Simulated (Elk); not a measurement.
# Optical spectrum of RbBr, level by level, part 2 of 2

Settings are changed, step by step, from a base run on RbBr. The cell comes from an older database entry, whose edges can differ from later determinations, mostly by under a per cent.

Elk 11.2.3 (patched build); DFT, LDA, all-electron APW+lo, Dirac cores, scalar-relativistic bands, independent-particle optical response without local fields.

So far. Step 9 (Functional TB-mBJ): ε∞ goes from 2.90 to 2.29 and the main peak goes from 9.08 to 9.22 eV, at 5.2 times the base run's time with the bands' step included (this step alone took 1 s, against 0.81 s). Step 10 (RPA with local fields, TB-mBJ): Against “functional TB-mBJ”: ε∞ goes from 2.29 to 1.91 and the main peak goes from 9.22 to 9.31 eV, at 7.4 times that run's time with the bands' step included (this step alone took 4.3 min, against 1 s).

The database entry behind the starting cell differs from later determinations by our own check (about 0.5 % short), so it need not match the best structure at ambient conditions.

**11. Bootstrap kernel, TB-mBJ (continued)**

The Im ε has structure finer than the step of the table below, so its rows give means over 0.5 eV, whole bins alone (the curve runs from 0.0400 to 16.0 eV). Peaks (eV: height): RPA with local fields, TB-mBJ 9.32: 2.15, 11.00: 1.99; bootstrap kernel, TB-mBJ 8.44: 3.27, 9.12: 3.29, 10.52: 2.34.

The runs together. Table of Im ε by photon energy; means over each step:

```csv
photon energy (eV),"RPA with local fields, TB-mBJ","bootstrap kernel, TB-mBJ"
0.5,9.5e-4,0.00165
1.0,0.00194,0.00335
1.5,0.00298,0.00519
2.0,0.00412,0.00724
2.5,0.00541,0.00961
3.0,0.00690,0.0125
3.5,0.00870,0.0160
4.0,0.0110,0.0207
4.5,0.0139,0.0271
5.0,0.0180,0.0367
5.5,0.0241,0.0523
6.0,0.0348,0.0828
6.5,0.0635,0.179
7.0,0.215,0.761
7.5,0.396,1.51
8.0,0.754,2.46
8.5,1.11,3.08
9.0,1.48,2.89
9.5,1.75,1.95
10.0,1.33,1.94
10.5,1.71,2.25
11.0,1.95,1.81
11.5,1.79,1.46
12.0,1.46,0.908
12.5,0.958,0.704
13.0,0.676,0.570
13.5,0.617,0.631
14.0,0.528,0.597
14.5,0.547,0.677
15.0,0.619,0.826
15.5,0.752,1.08
```

Against “RPA with local fields, TB-mBJ”: ε∞ goes from 1.91 to 2.20, the main peak goes from 9.31 to 9.10 eV and the centre of weight of the strongest loss peak goes from 12.5 to 12.1 eV, at about the same cost with the bands' step included (this step alone took 4.4 min, against 4.3 min).

**12. Ground state with TB-mBJ and spin-orbit coupling**

This step: DFT, mBJ, all-electron APW+lo, Dirac cores, scalar-relativistic bands with second-variational spin-orbit coupling, ground state (Elk 11.2.3 (patched build)).

elk.in reads:

```
tasks
  1
  120

xctype
  100 208 12

metagga
  .true.

nempty
  12

lorbcnd
  .true.

rgkmax
  7.0

spinorb
  .true.

cmagz
  .true.

swidth
  0.0018375

maxscl
  100

epsengy
  1e-05

sppath
  './'

avec
  0.000000000000 6.476091429093 6.476091429093
  6.476091429093 0.000000000000 6.476091429093
  6.476091429093 6.476091429093 0.000000000000

atoms
  2
  'Rb.in'
  1
  0.000000000000 0.000000000000 0.000000000000   0.000 0.000 0.000
  'Br.in'
  1
  0.500000000000 0.500000000000 0.500000000000   0.000 0.000 0.000

ngridk
  8 8 8
```

On the command line:

```console
$ OMP_NUM_THREADS=4 elk
```

The job ended after 2.4 min (4 threads of Arm Neoverse V1, shared host; peak memory 0.53 GiB; 8.1 min of CPU time).

Numbers from this step:

| Quantity | Value |
| --- | --- |
| Fermi energy | 1.471 eV |
| gap on the k-mesh | 6.688 eV |
| direct gap on the mesh | 6.688 eV |
| total moment | -2.35e-25 μB |

With TB-mBJ and spin-orbit coupling the gap on the mesh is 6.69 eV, against 3.95 eV in the first ground state.

**13. Spin-orbit coupling, TB-mBJ**

Does spin-orbit coupling matter here? It needs spinor wave functions, so it costs several times more.

This step: DFT, mBJ, all-electron APW+lo, Dirac cores, scalar-relativistic bands with second-variational spin-orbit coupling, independent-particle optical response without local fields (Elk 11.2.3 (patched build)).

elk.in: that of step 12 with these lines changed.

```diff
@@ -1,4 +1,6 @@
 tasks
-  1
-  120
+  121
+
+optcomp
+  1 1
 
@@ -26,9 +28,7 @@
 swidth
-  0.0018375
+  0.0055124
 
-maxscl
-  100
-
-epsengy
-  1e-05
+wplot
+  400 100 0
+  0.0 0.58799
```

On the command line:

```console
$ OMP_NUM_THREADS=4 elk
```

The job ended after 2.8 s (4 threads; peak memory 0.07 GiB; 11 s of CPU time).

This step gave:

* electronic dielectric constant ε∞, mean over x, y and z (by symmetry where fewer were run): 2.296
* main peak of Im epsilon, first axis: 10.16 eV

TB-mBJ gaps from this build of Elk lie 0.1 to 0.25 eV off published all-electron values in test cases.

The Im ε has structure finer than the step of the table below, so its rows give means over 0.5 eV, whole bins alone (the curve runs from 0 to 16.0 eV). Peaks (eV: height): functional TB-mBJ 9.20: 3.80, 10.28: 3.70, 15.12: 1.46; spin-orbit coupling, TB-mBJ 9.12: 3.58, 10.16: 3.65, 14.88: 1.44.

The runs together. Im ε against photon energy; means over each step:

```csv
photon energy (eV),functional TB-mBJ,"spin-orbit coupling, TB-mBJ"
0.5,0.00159,0.00160
1.0,0.00323,0.00325
1.5,0.00498,0.00501
2.0,0.00690,0.00695
2.5,0.00908,0.00914
3.0,0.0116,0.0117
3.5,0.0147,0.0148
4.0,0.0186,0.0188
4.5,0.0237,0.0239
5.0,0.0307,0.0311
5.5,0.0412,0.0420
6.0,0.0591,0.0610
6.5,0.103,0.114
7.0,0.308,0.324
7.5,0.627,0.702
8.0,1.43,1.40
8.5,2.31,2.33
9.0,3.03,3.09
9.5,3.11,3.02
10.0,3.18,3.23
10.5,3.56,3.43
11.0,2.74,2.73
11.5,1.96,1.92
12.0,1.05,1.13
12.5,0.958,0.925
13.0,0.939,0.993
13.5,1.17,1.14
14.0,1.13,1.16
14.5,1.36,1.33
15.0,1.41,1.40
15.5,1.18,1.19
```

Against “functional TB-mBJ”: ε∞ hardly moves (2.294 to 2.296) and the main peak, at 9.22 eV before, now lies at 10.2 eV (another peak of like height takes the lead), at 3.6 times that run's time with the bands' step included (this step alone took 2.8 s, against 1 s).

**14. Cost and result**

Times include the step that made the bands; memory is that of the last step alone.

Times are for 4 threads of Arm Neoverse V1, shared host. The runs compared:

```csv
no.,run,"electronic dielectric constant ε∞, mean over x, y and z (by symmetry where fewer were run)","main peak of Im epsilon, first axis (eV)",time,memory (GiB)
1,independent particles,2.900,9.084,7.7 s,0.04
2,RPA with local fields,2.448,7.002,2.8 min,0.18
3,bootstrap kernel,2.836,5.932,2.8 min,0.18
4,functional PBE,2.768,9.279,9 s,0.04
5,functional TB-mBJ,2.294,9.220,40 s,0.07
6,"RPA with local fields, TB-mBJ",1.913,9.307,4.9 min,0.19
7,"bootstrap kernel, TB-mBJ",2.200,9.105,5 min,0.19
8,"spin-orbit coupling, TB-mBJ",2.296,10.16,2.4 min,0.07
```

**15. Outcome**

```yaml
electronic_dielectric_constant_eps_infinity_mean_over_x_y_and_z_by_symmetry_where_fewer_were_run_independent_particles: 2.90
main_peak_of_im_epsilon_first_axis: 9.08 eV
```

What this shows: ε∞ moves most in “RPA with local fields, TB-mBJ” (-34 %), “bootstrap kernel, TB-mBJ, local fields included” (-24 %) and “functional TB-mBJ” (-21 %). It changes by under 1 % in “spin-orbit coupling, TB-mBJ, against functional TB-mBJ”. On the mesh the gap is 3.95 eV and the least direct gap 3.95 eV. With PBE the gap on the mesh is 4.38 eV, against 3.95 eV in the first ground state. With TB-mBJ the gap on the mesh is 6.84 eV, against 3.95 eV in the first ground state. With TB-mBJ and spin-orbit coupling the gap on the mesh is 6.69 eV, against 3.95 eV in the first ground state. Across the runs of step 14 the electronic dielectric constant ε∞, mean over x, y and z (by symmetry where fewer were run) runs from 1.91 (RPA with local fields, TB-mBJ) to 2.90 (independent particles), while the wall time spans a factor of 39. In the base spectrum excitons and phonon-assisted transitions are missing, and so are local fields; LDA gaps are as a rule too small, which pulls the onset down and ε∞ up. Long-range and bootstrap kernels model the attraction of electron and hole only roughly. The sum runs over mesh points, so small or evenly spaced maxima can still be ripples of the mesh.

[Machine, clock and banner lines and Python warnings are left out of the logs.]

[Logs are printed without paths, hosts, clocks, repeated set-up lines and the standing remarks that a program may print on its own settings, such as how far it seeks lower states.]

[Hosts, paths, dates, database ids (printed as entryN), source tags and the programs' standing remarks are cut or masked in the printed files.]
